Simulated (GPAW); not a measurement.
**SnTe: optical spectrum from first principles**

Aim: the dielectric function of SnTe, and the optical constants that follow from it. The cell comes from an older database entry, whose edges can differ from later determinations, mostly by under a per cent.

Main program and level: GPAW 26.7.0; DFT, PBE, plane-wave PAW (GPAW data sets), scalar-relativistic, RPA, optical limit.

The database entry behind the starting cell differs from later determinations by our own check (about 0.3 % short), so it need not match the best structure at ambient conditions.

## (1) The structure

The structure is cubic, space group Fm-3m (No. 225). Conventional cell: a = 6.302 Å, b = 6.302 Å, c = 6.302 Å, α = 90.00°, β = 90.00°, γ = 90.00°. Te has 6 Sn at 3.15 Å nearest. Nearest to Sn lie 6 Te at 3.15 Å. Farther neighbours and most contacts between anions are not listed.

## (2) Ground state

The self-consistent density comes first; it also tells whether there is a gap, which decides the occupations and the need for a Drude term.

This step: DFT, PBE, plane-wave PAW (GPAW data sets), scalar-relativistic, ground state (GPAW 26.7.0).

Contents of gs.py:

```python
from ase import Atoms
from ase.dft.bandgap import bandgap
from gpaw import GPAW, PW, FermiDirac

atoms = Atoms(['Te', 'Sn'],
              cell=[[0.000000000000, 3.150850000000, 3.150850000000],
                    [3.150850000000, 0.000000000000, 3.150850000000],
                    [3.150850000000, 3.150850000000, 0.000000000000]],
              scaled_positions=[[0.500000000000, 0.500000000000, 0.500000000000],
                                [0.000000000000, 0.000000000000, 0.000000000000]],
              pbc=[True, True, True])
atoms.calc = GPAW(mode=PW(500), xc='PBE', kpts={'size': (6, 6, 6), 'gamma': True},
                  occupations=FermiDirac(0.05), maxiter=150, txt='gs.txt')
print('energy (eV)', atoms.get_potential_energy())
print('Fermi level (eV)', atoms.calc.get_fermi_level())
print('valence electrons', atoms.calc.get_number_of_electrons())
print('gap (eV)', bandgap(atoms.calc, output=None)[0])
print('direct gap (eV)', bandgap(atoms.calc, direct=True, output=None)[0])
atoms.calc.write('gs.gpw')
```

The run is started by

```sh
OMP_NUM_THREADS=1 python gs.py
```

Numbers of over 12 decimals in the logs are rounded to 6 here.

The program printed:

```text
__  _  _
 | _ |_)|_||  |
 |__||  | ||/\| - 26.7.0

Versions:
  Python: 3.12.14
  ASE:    3.29.0
  Numpy:  2.5.5
  Scipy:  1.18.1
  Libxc:  7.0.0

Input parameters:
  mode=PW(ecut=500.0),
  kpts=MonkhorstPack(size=(6, 6, 6), gamma=True),
  maxiter=150,
  occupations=Occupations(name='fermi-dirac', width=0.05, fixmagmom=False),
  xc=XC(name='PBE')

Diagonalizing LCAO Hamiltonian
Converting LCAO to pw mode

                 Te

       Sn

Atoms  # Å, Bohr magnetons
|   | symbol |        x |        y |        z |    initial magnetic moments |
| 0 |     Te | 3.150850 | 3.150850 | 3.150850 | ( 0.0000,  0.0000,  0.0000) |
| 1 |     Sn | 0.000000 | 0.000000 | 0.000000 | ( 0.0000,  0.0000,  0.0000) |

Unit cell  # Å
| periodic |        x |        y |        z |  lengths |    angles |
|      yes | 0.000000 | 3.150850 | 3.150850 | 4.455975 | 60.000000 |
|      yes | 3.150850 | 0.000000 | 3.150850 | 4.455975 | 60.000000 |
|      yes | 3.150850 | 3.150850 | 0.000000 | 4.455975 | 60.000000 |

Number of symmetries: 48
Symmetry operations  # r_c * U_cc + t_c -> r_c
|    | kind |            matrix            |
|  0 |  σ   |  1, 0, 0,  1, 0,-1,  1,-1, 0 |
|  1 |  C2  |  1, 0, 0,  1,-1, 0,  1, 0,-1 |
|  2 |  E   |  1, 0, 0,  0, 1, 0,  0, 0, 1 |
|  3 |  σ   |  1, 0, 0,  0, 0, 1,  0, 1, 0 |
|  4 |  C4  |  1, 0,-1,  1, 0, 0,  1,-1, 0 |
|  5 |  S6  |  1, 0,-1,  1,-1, 0,  1, 0, 0 |
|  6 |  σ   |  1, 0,-1,  0, 1,-1,  0, 0,-1 |
|  7 |  C3  |  1, 0,-1,  0, 0,-1,  0, 1,-1 |
|  8 |  S6  |  1,-1, 0,  1, 0, 0,  1, 0,-1 |
|  9 |  C4  |  1,-1, 0,  1, 0,-1,  1, 0, 0 |
| 10 |  C3  |  1,-1, 0,  0,-1, 1,  0,-1, 0 |
| 11 |  σ   |  1,-1, 0,  0,-1, 0,  0,-1, 1 |
| 12 |  σ   |  0, 1, 0,  1, 0, 0,  0, 0, 1 |
| 13 |  C4  |  0, 1, 0,  0, 1,-1, -1, 1, 0 |
| 14 |  C3  |  0, 1, 0,  0, 0, 1,  1, 0, 0 |
| 15 |  S6  |  0, 1, 0, -1, 1, 0,  0, 1,-1 |
| 16 |  C2  |  0, 1,-1,  1, 0,-1,  0, 0,-1 |
| 17 |  σ   |  0, 1,-1,  0, 1, 0, -1, 1, 0 |
| 18 |  S4  |  0, 1,-1,  0, 0,-1,  1, 0,-1 |
| 19 |  C4  |  0, 1,-1, -1, 1, 0,  0, 1, 0 |
| 20 |  C3  |  0, 0, 1,  1, 0, 0,  0, 1, 0 |
| 21 |  σ   |  0, 0, 1,  0, 1, 0,  1, 0, 0 |
| 22 |  S6  |  0, 0, 1,  0,-1, 1, -1, 0, 1 |
| 23 |  C4  |  0, 0, 1, -1, 0, 1,  0,-1, 1 |
| 24 |  S4  |  0, 0,-1,  1, 0,-1,  0, 1,-1 |
| 25 |  C3  |  0, 0,-1,  0, 1,-1,  1, 0,-1 |
| 26 |  C2  |  0, 0,-1,  0,-1, 0, -1, 0, 0 |
| 27 |  S6  |  0, 0,-1, -1, 0, 0,  0,-1, 0 |
| 28 |  S4  |  0,-1, 1,  1,-1, 0,  0,-1, 0 |
| 29 |  C4  |  0,-1, 1,  0, 0, 1, -1, 0, 1 |
| 30 |  C2  |  0,-1, 1,  0,-1, 0,  1,-1, 0 |
| 31 |  σ   |  0,-1, 1, -1, 0, 1,  0, 0, 1 |
| 32 |  C3  |  0,-1, 0,  1,-1, 0,  0,-1, 1 |
| 33 |  S6  |  0,-1, 0,  0, 0,-1, -1, 0, 0 |
| 34 |  S4  |  0,-1, 0,  0,-1, 1,  1,-1, 0 |
| 35 |  C2  |  0,-1, 0, -1, 0, 0,  0, 0,-1 |
| 36 |  C2  | -1, 1, 0,  0, 1, 0,  0, 1,-1 |
| 37 |  S6  | -1, 1, 0,  0, 1,-1,  0, 1, 0 |
| 38 |  S4  | -1, 1, 0, -1, 0, 1, -1, 0, 0 |
| 39 |  C3  | -1, 1, 0, -1, 0, 0, -1, 0, 1 |
| 40 |  S6  | -1, 0, 1,  0, 0, 1,  0,-1, 1 |
| 41 |  C2  | -1, 0, 1,  0,-1, 1,  0, 0, 1 |
| 42 |  C3  | -1, 0, 1, -1, 1, 0, -1, 0, 0 |
| 43 |  S4  | -1, 0, 1, -1, 0, 0, -1, 1, 0 |
| 44 |  C2  | -1, 0, 0,  0, 0,-1,  0,-1, 0 |
| 45 |  i   | -1, 0, 0,  0,-1, 0,  0, 0,-1 |
| 46 |  σ   | -1, 0, 0, -1, 1, 0, -1, 0, 1 |
| 47 |  C2  | -1, 0, 0, -1, 0, 1, -1, 1, 0 |

BZ-sampling:
  Number of BZ points: 216
  Number of IBZ points: 16

  Monkhorst-Pack size: [6, 6, 6]
  Monkhorst-Pack shift: [0.083333, 0.083333, 0.083333]

K-points  # in reciprocal-cell coordinates
|     |                                coordinates |     weight |
|   0 | (  0.00000000,   0.00000000,   0.00000000) | 0.00462963 |
|   1 | (  0.16666667,   0.16666667,   0.00000000) | 0.02777778 |
|   2 | (  0.16666667,   0.16666667,   0.16666667) | 0.03703704 |
|   3 | (  0.33333333,   0.16666667,   0.16666667) | 0.05555556 |
|   4 | (  0.33333333,   0.33333333,  -0.33333333) | 0.05555556 |
|   5 | (  0.33333333,   0.33333333,   0.00000000) | 0.02777778 |
|   6 | (  0.33333333,   0.33333333,   0.16666667) | 0.11111111 |
|   7 | (  0.33333333,   0.33333333,   0.33333333) | 0.03703704 |
|   8 | (  0.50000000,   0.33333333,  -0.33333333) | 0.11111111 |
|   9 | (  0.50000000,   0.33333333,  -0.16666667) | 0.05555556 |
| ... |                                            |            |
|  15 | (  0.50000000,   0.50000000,   0.50000000) | 0.01851852 |

Plane wave coefficients: 1639
Cutoff: 500.0 eV

Spin-components: 1 (collinear spins)
Bands:           13
Projectors:      11
Spin-degeneracy: 2
Datatype:        complex128

Parallelization:
  kpt:    1
  domain: 1
  band:   1

Density:
  Valence electrons: 20.0
  Components: 1
  Grid points: [24 24 24]
  Charge: 0.0  # |e|

Potential:
  Grid points: [24 24 24]

species:
  Te:
    name:    Tellurium
    id:
    Z:       52.0
    valence: 6
    core:    46
    charge:  0.0  # [|e|]
    compensation charges:
      type: gauss
      rc: 0.36  # [Å]
      lmax: 2
    cutoffs:
      filter: 2.09  # [Å]
      core: 3.17  # [Å]
    projectors
    | kind |    occ | energy [eV] | rcut [Å] |
    |   5s |  2.000 |     -15.089 |    1.180 |
    |   5p |  4.000 |      -5.955 |    1.196 |
    |    s |        |      12.123 |    1.180 |
    |    p |        |      21.256 |    1.196 |
    |    d |        |       0.000 |    1.238 |

    Using partial waves for Te as LCAO basis

  Sn:
    name:    Tin
    id:
    Z:       50.0
    valence: 14
    core:    36
    charge:  0.0  # [|e|]
    compensation charges:
      type: gauss
      rc: 0.38  # [Å]
      lmax: 2
    cutoffs:
      filter: 2.23  # [Å]
      core: 2.35  # [Å]
    projectors
    | kind |    occ | energy [eV] | rcut [Å] |
    |   5s |  2.000 |     -10.538 |    1.201 |
    |   5p |  2.000 |      -3.696 |    1.270 |
    |   4d | 10.000 |     -25.845 |    1.185 |
    |    s |        |      16.674 |    1.201 |
    |    p |        |      23.515 |    1.270 |
    |    d |        |       1.367 |    1.185 |

    Using partial waves for Sn as LCAO basis

Reference energy: -352801.376741  # eV

eigensolver:
  PPCG
  Converge bands: occupied
  niter=2

density mixing:
  MSR1-Mixer
  Pratt-step length: 0.05
  Maximum mixing coefficient: 0.75
  Old densities: 10
  SVD Regularization: 0.005
  Good broyden scale: 1.0
  Trust region scale: 1.0
  Backstep threshold: 4.0
  History deletion threshold: 6.0
  Fourier metric: weight=20.0, sigma=0.015

occupation numbers:
  Fermi-Dirac:
    width: 0.0500  # eV

poisson solver:
  ecut: 4000.0  # eV

xc functional:
  name: PBE with 2 nearest neighbor stencil

convergence criteria:
- Maximum [total energy] change in last 3 cyles: 0.0005 eV / valence electron
- Maximum integral of absolute [dens]ity change: 0.0001 electrons / valence electron
- Maximum integral of absolute [eigenst]ate change: 4e-08 eV^2 / valence electron
maximum number of iterations: 150

SCF iterations
|iter     |      energy | eigst |  dens |
|iter:   1||   -7.834249 | -0.03 |       |
|iter:   2||   -7.829847 | -2.11 | -1.48 |
|iter:   3||   -7.799428 | -2.46 | -1.52 |
|iter:   4||   -7.800948 | -3.85 | -2.05 |
|iter:   5||   -7.801243c| -4.53 | -2.53 |
|iter:   6||   -7.801257c| -5.86 | -3.22 |
|iter:   7||   -7.801258c| -7.06 | -4.03c|
|iter:   8||   -7.801258c| -7.74c| -4.64c|

Converged in 8 steps
SCF loop duration: 4.447 s (0.556 s/step)
Energy contributions relative to reference atoms: (reference = -352801.376741)

Energy contributions:
  Kinetic:          14.877807
  Coulomb:         -14.944621
  Zero:              0.161271
  External:          0.000000
  Xc:               -7.894623
  Entropy:          -0.002185
  Spinorbit:         0.000000
  ----------------------------
  Free energy:      -7.802350
  Extrapolated:     -7.801258

dipole moment: (-21.373445, -21.373445, -21.373445)  # |e|*Ang

Fermi level: 6.521
Eigenvalues  # (at kpt = [0.000, 0.000, 0.000])
| band index |      eig [eV] | occ [0-2] |
|          0 |       -15.439 |     2.000 |
|        ... |               |           |
|          2 |       -15.431 |     2.000 |
|          3 |       -15.431 |     2.000 |
|          4 |       -15.431 |     2.000 |
|          5 |        -6.329 |     2.000 |
|          6 |         1.800 |     2.000 |
|          7 |         4.306 |     2.000 |
|          8 |         4.306 |     2.000 |
|          9 |         4.306 |     2.000 |
|         10 |         9.802 |     0.000 |
|         11 |         9.802 |     0.000 |
|         12 |         9.802 |     0.000 |

Gap: 0.107 eV
Transition (v -> c):
  (s=0, k=15, n=9, [0.50, 0.50, 0.50]) -> (s=0, k=15, n=10, [0.50, 0.50, 0.50])
No difference between direct/indirect transitions

--- standard output ---
energy (eV) -7.801258
Fermi level (eV) 6.520670
valence electrons 20.0
gap (eV) 0.106524
direct gap (eV) 0.106524
```

The job ended after 5.8 s (1 thread of Arm Neoverse V2, shared host; peak memory 0.14 GiB).

Numbers from this step:

* energy: -7.801 eV
* Fermi energy: 6.521 eV
* electrons: 20

The gap, 0.11 eV, is so small that the occupations stay smeared, and the carriers that the smearing makes get a Drude term.

## (3) Bands for the response

The response needs many more empty bands than the density does.

This step: DFT, PBE, plane-wave PAW (GPAW data sets), scalar-relativistic, bands at fixed density (GPAW 26.7.0).

Contents of nscf.py:

```python
from ase.dft.bandgap import bandgap
from gpaw import GPAW, FermiDirac

calc = GPAW('gs.gpw').fixed_density(kpts={'size': (10, 10, 10), 'gamma': True}, nbands=46, convergence={'bands': 40},
                                    occupations=FermiDirac(0.05), txt='nscf.txt')
print('gap (eV)', bandgap(calc, output=None)[0])
print('direct gap (eV)', bandgap(calc, direct=True, output=None)[0])
print('top band over the Fermi level (eV)', min(calc.get_eigenvalues(kpt=k)[39] for k in range(len(calc.get_ibz_k_points()))) - calc.get_fermi_level())
calc.write('full.gpw', mode='all')
```

The run is started by

```sh
OMP_NUM_THREADS=1 python nscf.py
```

The program printed:

```text
Diagonalizing LCAO Hamiltonian
Converting LCAO to pw mode
convergence criteria:
- Maximum integral of absolute [eigenst]ate change: 4e-08 eV^2 / valence electron
maximum number of iterations: 150

SCF iterations
|iter     |      energy | eigst |  dens |
|iter:   1||             | +3.68 |       |
|iter:   2||             | +2.26 |       |
|iter:   3||             | +1.37 |       |
|iter:   4||             | +0.37 |       |
|iter:   5||             | -0.46 |       |
|iter:   6||             | -1.22 |       |
|iter:   7||             | -1.94 |       |
|iter:   8||             | -2.72 |       |
|iter:   9||             | -3.48 |       |
|iter:  10||             | -4.25 |       |
|iter:  11||             | -5.01 |       |
|iter:  12||             | -5.75 |       |
|iter:  13||             | -6.44 |       |
|iter:  14||             | -7.04 |       |
|iter:  15||             | -7.55c|       |
SCF steps: 15
  __  _  _
 | _ |_)|_||  |
 |__||  | ||/\| - 26.7.0

Versions:
  Python: 3.12.14
  ASE:    3.29.0
  Numpy:  2.5.5
  Scipy:  1.18.1
  Libxc:  7.0.0

Input parameters:
  mode=PW(ecut=500.0),
  convergence={'bands': 40},
  gpts=array([24, 24, 24]),
  kpts=MonkhorstPack(size=(10, 10, 10), gamma=True),
  maxiter=150,
  nbands=46,
  occupations=Occupations(name='fermi-dirac', width=0.05, fixmagmom=False),
  parallel={},
  xc=XC(name='PBE')

--- standard output ---
gap (eV) 0.106524
direct gap (eV) 0.106524
top band over the Fermi level (eV) 27.287142
```

Elapsed: 75 s, on 1 thread; peak memory 0.22 GiB.

(Part 1 of 2 ends here.)

[Machine, clock and banner lines and Python warnings are left out of the logs.]

[Logs are printed without paths, hosts, clocks, repeated set-up lines and the standing remarks that a program may print on its own settings, such as how far it seeks lower states.]

[Hosts, paths, dates, database ids (printed as entryN), source tags and the programs' standing remarks are cut or masked in the printed files.]
